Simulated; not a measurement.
# TiSe2 (model structure): convergence and level of theory in optics, part 2 of 2

Settings are changed, step by step, from a base run on TiSe2 (model structure). The cell was made here by substitution or stacking, whether or not such a phase is known.

DFT, PBE, plane-wave PAW, default files, scalar-relativistic, independent-particle optical response without local fields.

So far. Step 4 (Functional LDA): The strongest peak goes from 1.17 to 1.12 eV, at about the same cost.

### 7. Uniaxial strain, x -4.0 %

Deforming the cell changes overlaps and with them gaps and oscillator strengths.

input.yaml

```yaml
crystal:
  lattice:
    - [3.3981151382, -8.87411e-05, 0.0]
    - [1.6991134557, 3.0654393428, 0.0]
    - [0.0, 0.0, 18.1]
  atoms:
    - { symbol: Se, position: [0.3329384379, 0.3329384379, 0.5855519987] }
    - { symbol: Se, position: [0.6662673709, 0.6662673709, 0.4144480013] }
    - { symbol: Ti, position: [-0.0003804089, -0.0003804089, 0.5000005847] }
kpoints:
  mp_grid: { grid: [12, 12, 1] }
scf:
  occupations: { method: fermi_dirac, width: 0.05 }
hamiltonian:
  xc: pbe
  pseudopotentials: { kind: paw }
output:
  optics:
    e_range: [0, 12]
    de: 0.05
    sigma: 0.1
    drude_damping: 0.03
    nscf_kmesh: { grid: [22, 22, 1] }
    bands: { spectra_wanted_up_to: 12 }
```

Launch:

```
> dft run input.yaml --threads 4 --pin off --max-ram 8192MiB --backend cpu --events-out ev --progress --plain --runs-dir out
```

It took 89 s on 4 threads of Intel Xeon 6975P-C (Granite Rapids), shared host; peak memory 4.4 GiB.

Numbers from this step:

* strongest absorbance peak: 3.842 eV
* peak absorbance: 18.52 %
* bands summed: 57
* spectra valid up to: 17.92 eV
* program's estimate of the k-sum error in Im epsilon: 0.1 %

The atoms keep their fractional positions in the strained cell; they aren't relaxed.

The strongest peak, at 1.17 eV before, now lies at 3.84 eV, at 1.8 times the base run's time.

### 8. Spin-orbit coupling

Spin-orbit coupling splits p, d and f bands, most on heavy atoms, and doubles the states to solve for.

This step: DFT, PBE, plane-wave PAW, default files, with spin-orbit coupling, independent-particle optical response without local fields.

input.yaml

```yaml
crystal:
  lattice:
    - [3.539703269, -8.87411e-05, 0.0]
    - [1.7699098497, 3.0654393428, 0.0]
    - [0.0, 0.0, 18.1]
  atoms:
    - { symbol: Se, position: [0.3329384379, 0.3329384379, 0.5855519987] }
    - { symbol: Se, position: [0.6662673709, 0.6662673709, 0.4144480013] }
    - { symbol: Ti, position: [-0.0003804089, -0.0003804089, 0.5000005847] }
kpoints:
  mp_grid: { grid: [11, 11, 1] }
scf:
  occupations: { method: fermi_dirac, width: 0.05 }
hamiltonian:
  xc: pbe
  pseudopotentials: { kind: paw_fr }
magnetization:
  noncollinear: true
  spin_orbit: true
output:
  optics:
    e_range: [0, 12]
    de: 0.05
    sigma: 0.1
    drude_damping: 0.03
    nscf_kmesh: { grid: [21, 21, 1] }
    bands: { spectra_wanted_up_to: 12 }
```

Wall time 7.3 min (4 threads); peak memory 6.4 GiB.

This step gave:

* strongest absorbance peak: 1.141 eV
* peak absorbance: 17.95 %
* bands summed: 115
* spectra valid up to: 17.79 eV
* program's estimate of the k-sum error in Im epsilon: 0.15 %
* electrons in the f-sum: 18.90

The absorbance of the free sheet has structure finer than the step of the table below, so its rows give means over 0.25 eV, whole bins alone (the curve runs from 0.3 to 12 eV). Peaks (eV: height): base run 1.150: 18.3, 3.550: 17.6, 4.700: 13.3, 5.300: 10.1, 7.450: 8.49, 9.500: 15.8, 11.850: 10.8; spin-orbit coupling 1.150: 17.9, 3.600: 17.7, 4.650: 13.1, 5.300: 9.84, 7.450: 8.44, 9.500: 15.7, 11.900: 10.9.

The runs together. Table of absorbance of the free sheet by photon energy; means over each step:

```
photon energy (eV)  base run (%)  spin-orbit coupling (%)
              0.50          1.39                     1.59
              0.75          4.40                     4.48
              1.00          9.88                     10.8
              1.25          14.8                     13.2
              1.50          6.40                     6.54
              1.75          3.75                     4.13
              2.00          2.96                     3.27
              2.25          3.55                     3.75
              2.50          6.17                     6.12
              2.75          5.66                     5.60
              3.00          5.59                     5.82
              3.25          8.98                     9.34
              3.50          15.5                     14.9
              3.75          14.7                     14.4
              4.00          11.4                     11.5
              4.25          11.7                     11.5
              4.50          12.0                     12.4
              4.75          12.1                     11.5
              5.00          8.64                     8.91
              5.25          9.16                     9.01
              5.50          6.50                     6.74
              5.75          4.70                     4.87
              6.00          3.88                     3.74
              6.25          4.26                     4.24
              6.50          2.40                     2.53
              6.75          2.91                     3.02
              7.00          4.13                     4.16
              7.25          6.66                     6.51
              7.50          8.04                     8.10
              7.75          6.46                     6.51
              8.00          8.99                     9.11
              8.25          9.53                     9.29
              8.50          9.52                     9.66
              8.75          11.1                     11.1
              9.00          12.2                     12.1
              9.25          12.4                     12.5
              9.50          15.2                     15.1
              9.75          13.5                     13.3
             10.00          12.7                     12.9
             10.25          13.0                     12.7
             10.50          10.7                     10.7
             10.75          9.88                    10.00
             11.00          9.84                     9.78
             11.25          9.52                     9.42
             11.50          8.05                     8.20
             11.75          9.39                     9.34
```

The strongest peak goes from 1.17 to 1.14 eV, at 9.1 times the base run's time.

### 9. Results

```yaml
strongest_absorbance_peak: 1.17 eV
peak_absorbance: 18.6 %
```

In the base run the highest peak of the absorbance, the carriers’ rise at the lowest energies apart, is 18.6 % of normally incident light, at 1.17 eV (E ∥ x, up to 12 eV). The carriers' damping of 0.03 eV is typed, not computed; it shapes the response at the lowest energies. The run has no spin polarisation; magnetic order or correlation, untested here, could change the spectrum. In the base run the cell is 18.1 Å high, and the in-plane polarisability is (ε − 1) times that height over 4π; a run in another cell uses its own height. The Fermi-Dirac width of 0.05 eV acts as an electron temperature of 580 K in the carriers' term.

[Logs are printed without paths, hosts, clocks, repeated set-up lines and the standing remarks that a program may print on its own settings, such as how far it seeks lower states.]

[Hosts, paths, dates, database ids (printed as entryN), source tags and the programs' standing remarks are cut or masked in the printed files.]
